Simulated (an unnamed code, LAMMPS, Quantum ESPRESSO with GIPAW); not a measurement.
# 29Si and 17O NMR of a model of silicate glass, part 3 of 3

LAMMPS, the unnamed code and Quantum ESPRESSO with GIPAW; PBE.

So far. Step 3 (Field gradients): The largest coupling is 7.9 MHz, on Ca12 (Ca[6]).

**5. Shieldings**

Level of this step: DFT, PBE, plane-wave PAW (pslibrary 1.0.0 recipes), scalar-relativistic, GIPAW shieldings (Quantum ESPRESSO with GIPAW).

Linear response to a magnetic field of long wavelength gives the induced current, and from it the shielding tensor of every atom at once.

File nmr.in:

```
&inputgipaw
  job = 'nmr'
  prefix = 'x'
  tmp_dir = './tmp/'
  restart_mode = 'from_scratch'
  verbosity = 'low'
  q_gipaw = 0.01
  spline_ps = .true.
  conv_threshold = 1.0d-12
  use_nmr_macroscopic_shape = .false.
  pawproj(1) = .true.
  pawproj(2) = .true.
  pawproj(3) = .true.
/
```

The run is started by

```console
mpirun -np 4 gipaw.x -in nmr.in > nmr.out
```

Output:

```text
[banner, memory and clock lines left out]
[a note of our patched build left out]

     Parallelizing q-star over 1 images

     IMPORTANT: XC functional enforced from input :
     Exchange-correlation= PBE
                           (   1   4   3   4   0   0   0)
     Any further DFT definition will be discarded
     Please, verify this is what you really want

     Check: negative core charge=   -0.000003
[...]
projs nearly linearly dependent: l=0  n1,n2= 1, 2  s=  0.99170024
[...]
alpha_pv=     77.4138 eV

     spline_ps is .false., expect some extrapolation errors

     q-space interpolation up to    60.00 Rydberg

     GIPAW job: nmr
     NMR macroscopic correction: no
[...]
Computing the magnetic susceptibility     isolve=0    ethr=  0.1000E-11
     Starting from scratch
     k-point #    1 of     1      pool #  1

     End of magnetic susceptibility calculation

     f-sum rule (1st term):
          -230.1058          0.1317          0.2344
             0.1302       -230.0692          0.1645
             0.2298          0.1611       -230.0380

     f-sum rule (2nd term):
            -5.5580         -0.0027         -0.0383
            -0.0027         -5.5699          0.0044
            -0.0388          0.0038         -5.5953

     f-sum rule (should be  -235.5977):
          -235.6638          0.1290          0.1962
             0.1276       -235.6391          0.1689
             0.1910          0.1649       -235.6333

[... susceptibilities left out ...]
     Contributions to the NMR chemical shifts: -------------------------------

     Macroscopic shape contribution in ppm:                    0.00
             0.0000          0.0000          0.0000
             0.0000          0.0000          0.0000
             0.0000          0.0000          0.0000

     Core contribution in ppm:

     Atom  1  Si  pos: (  0.215539  0.582597  0.798547)  core sigma:         837.79
     Atom  2  Si  pos: (  0.962722  0.364129  0.876474)  core sigma:         837.79
     Atom  3  Si  pos: (  0.676227  0.607385 -0.007622)  core sigma:         837.79
     Atom  4  Si  pos: (  0.144289  0.715182  0.444966)  core sigma:         837.79
     Atom  5  Si  pos: (  0.609780  0.131357  0.344440)  core sigma:         837.79
[...]
Atom 11  Si  pos: (  0.367017  0.910663  0.024416)  core sigma:         837.79
     Atom 12  Ca  pos: (  0.442771  0.221562  0.922924)  core sigma:        1265.05
     Atom 13  Ca  pos: (  0.239838  0.320721  0.524738)  core sigma:        1265.05
     Atom 14  Ca  pos: (  0.916693  0.079956  0.568570)  core sigma:        1265.05
     Atom 15  Ca  pos: (  0.752022  0.488308  0.556922)  core sigma:        1265.05
     Atom 16  O   pos: (  0.654154  0.670491  0.785731)  core sigma:         271.07
     Atom 17  O   pos: (  0.120545  0.622346  0.619752)  core sigma:         271.07
     Atom 18  O   pos: (  0.423376  0.085122  0.415211)  core sigma:         271.07
     Atom 19  O   pos: (  0.532077  0.947353  0.902433)  core sigma:         271.07
     Atom 20  O   pos: (  0.349361  0.446456  0.756285)  core sigma:         271.07
[...]
Atom 41  O   pos: (  0.207243  0.900915  0.472327)  core sigma:         271.07

     Bare contribution in ppm:

     Atom  1  Si  pos: (  0.215539  0.582597  0.798547)  bare sigma:         -26.84
[...]
Atom  2  Si  pos: (  0.962722  0.364129  0.876474)  bare sigma:         -26.94
[...]
Atom  3  Si  pos: (  0.676227  0.607385 -0.007622)  bare sigma:         -26.81
[...]
Atom  4  Si  pos: (  0.144289  0.715182  0.444966)  bare sigma:         -26.83
[...]
Atom  5  Si  pos: (  0.609780  0.131357  0.344440)  bare sigma:         -26.35
[...]
Atom 11  Si  pos: (  0.367017  0.910663  0.024416)  bare sigma:         -26.80
[...]
Atom 17  O   pos: (  0.120545  0.622346  0.619752)  Total sigma:         182.33
[...]
O      17    anisotropy:     64.40    eta:    0.2857
[...]
Atom 18  O   pos: (  0.423376  0.085122  0.415211)  Total sigma:         165.35
[...]
O      18    anisotropy:     63.58    eta:    0.1356
[...]
Atom 19  O   pos: (  0.532077  0.947353  0.902433)  Total sigma:         175.25
[...]
O      19    anisotropy:     66.94    eta:    0.5164
[...]
Atom 20  O   pos: (  0.349361  0.446456  0.756285)  Total sigma:         115.99
[...]
O      20    anisotropy:     35.93    eta:    0.9272
[...]
Atom 21  O   pos: (  0.253686  0.049623  0.087405)  Total sigma:         180.70
[...]
O      21    anisotropy:     67.01    eta:    0.4727
[...]
Atom 22  O   pos: (  0.977274  0.326885  0.683695)  Total sigma:         116.78
[...]
O      22    anisotropy:     50.52    eta:    0.5739
[...]
Atom 23  O   pos: (  0.587169  0.210235  0.170781)  Total sigma:         113.26
[...]
O      23    anisotropy:    159.19    eta:    0.3405
[...]
Atom 24  O   pos: (  0.697935  0.235997  0.487996)  Total sigma:          88.03
[...]
O      24    anisotropy:     99.32    eta:    0.7840
[...]
Atom 25  O   pos: (  0.742310  0.987714  0.322021)  Total sigma:         185.80
[...]
O      25    anisotropy:     66.30    eta:    0.3483
[...]
Atom 26  O   pos: (  0.263606  0.592510  0.335403)  Total sigma:         175.56
[...]
O      26    anisotropy:     61.95    eta:    0.2691
[...]
Atom 27  O   pos: (  0.002907  0.221397  0.024355)  Total sigma:         201.00
[...]
O      27    anisotropy:     95.26    eta:    0.1654
[...]
Atom 28  O   pos: (  0.289247  0.103474  0.697312)  Total sigma:         101.96
[...]
O      28    anisotropy:     45.81    eta:    0.8105
[...]
Atom 29  O   pos: (  0.073430  0.177170  0.342878)  Total sigma:         139.40
[...]
O      29    anisotropy:     78.21    eta:    0.6858
[...]
Atom 30  O   pos: (  0.500988  0.871742  0.596002)  Total sigma:         178.75
[...]
O      30    anisotropy:     50.71    eta:    0.5684
[...]
Atom 31  O   pos: (  0.995811  0.971514  0.129154)  Total sigma:         191.67
[...]
O      31    anisotropy:     72.73    eta:    0.2443
[...]
Atom 32  O   pos: (  0.776236  0.731814  0.107906)  Total sigma:         205.03
[...]
O      32    anisotropy:     67.56    eta:    0.1350
[...]
Atom 33  O   pos: (  0.800523  0.958519  0.712315)  Total sigma:         139.62
[...]
O      33    anisotropy:    171.41    eta:    0.2746
[...]
Atom 34  O   pos: (  0.582717  0.600651  0.393261)  Total sigma:         107.55
[...]
O      34    anisotropy:    176.68    eta:    0.1438
[...]
Atom 35  O   pos: (  0.768726  0.413848  0.911296)  Total sigma:         189.72
[...]
O      35    anisotropy:     72.10    eta:    0.6653
[...]
Atom 36  O   pos: (  0.417657  0.828918  0.197784)  Total sigma:         166.57
[...]
O      36    anisotropy:     56.45    eta:    0.7007
[...]
Atom 37  O   pos: (  0.269190  0.757002  0.879624)  Total sigma:         203.72
[...]
O      37    anisotropy:     72.84    eta:    0.2084
[...]
Atom 38  O   pos: (  0.504281  0.552914  0.082163)  Total sigma:         164.93
[...]
O      38    anisotropy:     52.37    eta:    0.4243
[...]
Atom 39  O   pos: (  0.960656  0.748767  0.365845)  Total sigma:         199.88
[...]
O      39    anisotropy:     66.61    eta:    0.1658
[...]
Atom 40  O   pos: (  0.074724  0.506414  0.921052)  Total sigma:         180.65
[...]
O      40    anisotropy:     52.04    eta:    0.2168
[...]
Atom 41  O   pos: (  0.207243  0.900915  0.472327)  Total sigma:         190.99
[...]
O      41    anisotropy:     60.94    eta:    0.2962
[...]
```

This build of gipaw.x prints that it isn't audited and that its numbers are no references by themselves.

The f-sum rule, a check on cutoff and mesh, is missed by at most 0.066 electrons on its diagonal, or 0.002 an atom. Its off-diagonal terms don't vanish on a single k-point.

**6. NMR parameters atom by atom**

A spectrum shows classes of sites and no single atoms, so each atom is labelled by its neighbours.

Shifts follow from reference lines fitted to measured solids with this functional and these files. 29Si: δ = (307.6 − σ) / 1.246, zero at TMS, fitted to 11 measured sites in Al2Si2O5(OH)4, Al2SiO5, BaSiO3, Li2Si2O5, LiAlSi2O6, Mg3Si4O10(OH)2, Na2Si2O5, SiO2 and SrLi2SiO4 and others, with a scatter of 1.4 ppm (standard error over the points kept). Those crystals were relaxed in atoms and cell by the unnamed code on the PAW set used for this model (soft_1). The σ that goes into the line is σ_iso plus the shape term of a spherical sample, 7.9 ppm here. No line is used for 43Ca: fewer than four measured compounds were at hand. The silicon line rests on four-coordinate oxides alone. Of the shifts, some of 29Si (fitted from -108.5 to -68 ppm) lie beyond the fitted range, where the error can exceed the scatter.

The shieldings hold no macroscopic shape term. Neighbours count within bond cut-offs, each next neighbour once, also across a shared edge; Qn counts bridges to any network cation, and angles are those at anions between two network cations; modifiers count anions within a fixed reach (Li 2.6, Na and Ca 3.0, Sr 3.2, Ba 3.4, K 3.45 Å to O), and bonds to H stay out of an anion's mean; (×n) marks like atoms. Qn is a tetrahedron with n bridging anions; a number in brackets is a coordination number. C_Q is for 17O and 43Ca.

| atom | surroundings | further | mean bond (Å) | bridge angle (°) | σ_iso (ppm) | span (ppm) | δ_iso (ppm) | C_Q (MHz) | η_Q |
| --- | --- | --- | --- | --- | --- | --- | --- | --- | --- |
| Si1 | Q3 | next 3 Si | 1.649 | 142 | 418.6 | 101.0 | -95.4 | - | - |
| Si2 | Q3 | next 3 Si | 1.637 | 142 | 419.4 | 65.2 | -96.1 | - | - |
| Si3 | Q4 | next 4 Si | 1.638 | 139 | 422.6 | 31.5 | -98.7 | - | - |
| Si4 | Q4 | next 4 Si | 1.644 | 137 | 420.1 | 10.0 | -96.7 | - | - |
| Si5 | Q2 | next 2 Si | 1.652 | 142 | 420.0 | 157.5 | -96.6 | - | - |
| Si6 | Q4 | next 4 Si | 1.636 | 151 | 435.7 | 27.8 | -109.2 | - | - |
| Si7 | Q3 | next 3 Si | 1.654 | 127 | 417.7 | 141.5 | -94.8 | - | - |
| Si8 | Q3 | next 3 Si | 1.641 | 147 | 424.9 | 108.1 | -100.5 | - | - |
| Si9 | Q3 | next 3 Si | 1.640 | 131 | 416.2 | 150.6 | -93.6 | - | - |
| Si10 | Q3 | next 3 Si | 1.636 | 136 | 411.3 | 80.0 | -89.6 | - | - |
| Si11 | Q4 | next 4 Si | 1.635 | 140 | 426.3 | 18.2 | -101.6 | - | - |
| Ca12 | Ca[6] | - | 2.487 | - | 1120 | 178 | - | 7.90 | 0.88 |
| Ca13 | Ca[7] | - | 2.519 | - | 1097 | 102 | - | 4.29 | 0.82 |
| Ca14 | Ca[6] | - | 2.440 | - | 1078 | 157 | - | 4.84 | 0.21 |
| Ca15 | Ca[5] | - | 2.469 | - | 1108 | 141 | - | -7.09 | 0.66 |
| O16 | bridging Si-O-Si | near 1 Ca | 1.667 | 128 | 171.1 | - | - | -4.98 | 0.74 |
| O17 | bridging Si-O-Si | near 1 Ca | 1.666 | 143 | 182.3 | - | - | -5.84 | 0.27 |
| O18 | bridging Si-O-Si | near 1 Ca | 1.661 | 136 | 165.4 | - | - | -5.34 | 0.59 |
| O19 | bridging Si-O-Si | near 1 Ca | 1.655 | 131 | 175.3 | - | - | -5.27 | 0.54 |
| O20 | non-bridging Si-O | near 2 Ca | 1.606 | - | 116.0 | - | - | -3.51 | 0.06 |
| O21 | bridging Si-O-Si | near 1 Ca | 1.656 | 134 | 180.7 | - | - | -5.59 | 0.68 |
| O22 | non-bridging Si-O | near 3 Ca | 1.617 | - | 116.8 | - | - | -3.29 | 0.15 |
| O23 | non-bridging Si-O | near 1 Ca | 1.577 | - | 113.3 | - | - | -3.31 | 0.29 |
| O24 | non-bridging Si-O | near 2 Ca | 1.628 | - | 88.0 | - | - | -3.05 | 0.18 |
| O25 | bridging Si-O-Si | near 1 Ca | 1.675 | 149 | 185.8 | - | - | -6.23 | 0.26 |
| O26 | bridging Si-O-Si | near 1 Ca | 1.688 | 126 | 175.6 | - | - | -5.72 | 0.62 |
| O27 | bridging Si-O-Si | - | 1.624 | 167 | 201.0 | - | - | -6.70 | 0.13 |
| O28 | non-bridging Si-O | near 2 Ca | 1.602 | - | 102.0 | - | - | -2.55 | 0.82 |
| O29 | non-bridging Si-O | near 2 Ca | 1.601 | - | 139.4 | - | - | -3.70 | 0.38 |
| O30 | bridging Si-O-Si | - | 1.631 | 132 | 178.8 | - | - | -5.43 | 0.42 |
| O31 | bridging Si-O-Si | - | 1.639 | 141 | 191.7 | - | - | -6.05 | 0.11 |
| O32 | bridging Si-O-Si | - | 1.619 | 176 | 205.0 | - | - | -7.05 | 0.10 |
| O33 | non-bridging Si-O | near 1 Ca | 1.567 | - | 139.6 | - | - | -3.01 | 0.37 |
| O34 | non-bridging Si-O | near 1 Ca | 1.567 | - | 107.6 | - | - | -3.42 | 0.54 |
| O35 | bridging Si-O-Si | near 1 Ca | 1.650 | 134 | 189.7 | - | - | -5.27 | 0.60 |
| O36 | bridging Si-O-Si | - | 1.639 | 135 | 166.6 | - | - | -5.95 | 0.17 |
| O37 | bridging Si-O-Si | - | 1.636 | 159 | 203.7 | - | - | -6.87 | 0.10 |
| O38 | bridging Si-O-Si | near 1 Ca | 1.674 | 119 | 164.9 | - | - | -5.85 | 0.72 |
| O39 | bridging Si-O-Si | - | 1.660 | 138 | 199.9 | - | - | -5.96 | 0.34 |
| O40 | bridging Si-O-Si | - | 1.653 | 124 | 180.6 | - | - | -5.25 | 0.33 |
| O41 | bridging Si-O-Si | near 1 Ca | 1.652 | 141 | 191.0 | - | - | -5.74 | 0.41 |

Gathered by surroundings (P_Q = |C_Q| (1 + η²/3)^½):

```csv
nucleus,surroundings,atoms,scale,mean (ppm),range (ppm),mean P_Q (MHz)
29Si,Q3,6,δ_iso,-95.0,-100.5 to -89.6,-
29Si,Q2,1,δ_iso,-96.6,-,-
29Si,Q4,4,δ_iso,-101.5,-109.2 to -96.7,-
17O,non-bridging Si-O,8,σ_iso,115.3,88.0 to 139.6,3.31
17O,bridging Si-O-Si,18,σ_iso,183.8,164.9 to 205.0,6.02
43Ca,Ca[7],1,σ_iso,1097,-,4.74
43Ca,Ca[6],2,σ_iso,1099,1078 to 1120,6.87
43Ca,Ca[5],1,σ_iso,1108,-,7.60
```

Simulated spectrum: 29Si MAS at 30 kHz, 7.05 T (59.7 MHz), lines broadened by 4 ppm; rigid lattice, with dipolar and J couplings left out.

δ (ppm), intensity and a bar:
```
    -72.8       0.00 
    -74.3       0.00 
    -75.9       0.00 
    -77.4       0.00 
    -78.9       0.01 
    -80.4       0.01 
    -81.9       0.01 
    -83.5       0.01 
    -85.0       0.02 #
    -86.5       0.06 ##
    -88.0       0.14 ####
    -89.5       0.23 #######
    -91.1       0.25 ########
    -92.6       0.40 ############
    -94.1       0.74 ######################
    -95.6       0.99 ##############################
    -96.0       1.00 ##############################
    -97.2       0.89 ###########################
    -98.7       0.65 ###################
   -100.2       0.53 ################
   -101.7       0.40 ############
   -103.2       0.20 ######
   -104.8       0.08 ##
   -106.3       0.08 ##
   -107.8       0.15 #####
   -109.1       0.20 ######
   -109.3       0.20 ######
   -110.8       0.12 ####
   -112.4       0.04 #
   -113.9       0.01 
   -115.4       0.01 
   -116.9       0.00 
   -118.5       0.00 
   -120.0       0.00 
   -121.5       0.00 
   -123.0       0.00 
   -124.5       0.00 
   -125.9       0.00
```

Well-separated maxima, weaker and overlapping ones left out (ppm: height): -96.0: 1.00, -109.1: 0.20.

**7. Beside measured glasses**

The compositions differ from the model's, so these are comparisons of like units and no test of the model as a whole.

```csv
nucleus,unit,quantity,"model, mean",atoms,measured,in,source
29Si,Q3,δ_iso,-95.0 ppm,6,-90 ppm,CaO–SiO2−(P2O5) glasses,"“Local structures of mesoporous bioactive glasses and their surface alterations in vitro: inferences from solid-state nuclear magnetic resonance” (2012; pmc:3270387), quoting earlier work"
29Si,Q2,δ_iso,-96.6 ppm,1,-83 ppm,CaO–SiO2−(P2O5) glasses,"“Local structures of mesoporous bioactive glasses and their surface alterations in vitro: inferences from solid-state nuclear magnetic resonance” (2012; pmc:3270387), quoting earlier work"
29Si,Q4,δ_iso,-101.5 ppm,4,-102.9 ppm,70 SiO2–8 MgO–10 CaO–12 Na2O,“Vibrational disorder and densification-induced homogenization of local elasticity in silicate glasses” (2021; pmc:8712522)
```

**8. Outcome**

* non-bridging anions per network cation: 0.73
* 29Si in Q3: 6 atoms, mean δ_iso -95.0 ppm
* 29Si in Q2: 1 atom, mean δ_iso -96.6 ppm
* 29Si in Q4: 4 atoms, mean δ_iso -101.5 ppm
* 17O, non-bridging Si-O: 8 atoms, mean σ_iso 115.3 ppm, mean P_Q 3.31 MHz
* 17O, bridging Si-O-Si: 18 atoms, mean σ_iso 183.8 ppm, mean P_Q 6.02 MHz
* 43Ca, Ca with 7 neighbours: 1 atom, mean σ_iso 1097 ppm, mean P_Q 4.74 MHz
* 43Ca, Ca with 6 neighbours: 2 atoms, mean σ_iso 1099 ppm, mean P_Q 6.87 MHz
* 43Ca, Ca with 5 neighbours: 1 atom, mean σ_iso 1108 ppm, mean P_Q 7.60 MHz

**Reading.** The 41 atoms fall into 8 classes of surroundings; 29Si covers δ_iso -109.2 to -89.6 ppm over Q3, Q2 and Q4. The mean 29Si shift doesn't fall clearly at every step from Q2 to Q4 here (+1.6 and -6.5 ppm per bridge), as the usual order would have it; the classes hold few atoms. Non-bridging oxygens have smaller couplings than bridging ones (mean P_Q 3.3 against 6.0 MHz), as their bonds to the modifiers are more ionic. Over the 18 sites of class bridging Si-O-Si, σ_iso rises with the mean bridging angle, by 0.69 ppm for each degree (correlation +0.78). The cell grew by 0.2 % in volume. Of the shifts compared, 29Si in Q2 lies farthest from the measured value, by 13.6 ppm, and 29Si in Q4 nearest, by 1.4 ppm. A cell this small, quenched at 20 K/ps, samples local units but gives no reliable shares of them. Strain and the lack of motion tend to raise the couplings of tetrahedral and modifier sites above measured ones. In tests on four oxide crystals this set-up gave field gradients 4 to 9 % above those of a second PAW code at oxygen, and 6 % below at Al in corundum. Semilocal functionals place the empty d states of Ca too low, which deshields neighbouring O and F too much. The response used a single k-point, (¼, ¼, ¼). In tests on three oxide cells of about 25 atoms that left errors of 1 to 3.5 ppm on Si and Al, under 1 ppm on B, Li and H and 5 to 12 ppm on O (r.m.s., against a shifted 2×2×2 mesh); other nuclei were not tested. Spans missed by up to 10 ppm on Si and Al and by tens of ppm on O, so none are given for anions.

[Banner, clock, file and message-heading lines were taken out of the pw.x and gipaw.x logs.]

[Logs are printed without paths, hosts, clocks, repeated set-up lines and the standing remarks that a program may print on its own settings, such as how far it seeks lower states.]

[Hosts, paths, dates, database ids (printed as entryN), source tags and the programs' standing remarks are cut or masked in the printed files.]

[Where a shifted k mesh is named, it is that of the shielding runs; field gradients and relaxations by the unnamed code can have run on the unshifted mesh.]

[This study's Quantum ESPRESSO runs used a patched development version (8.0dev).]
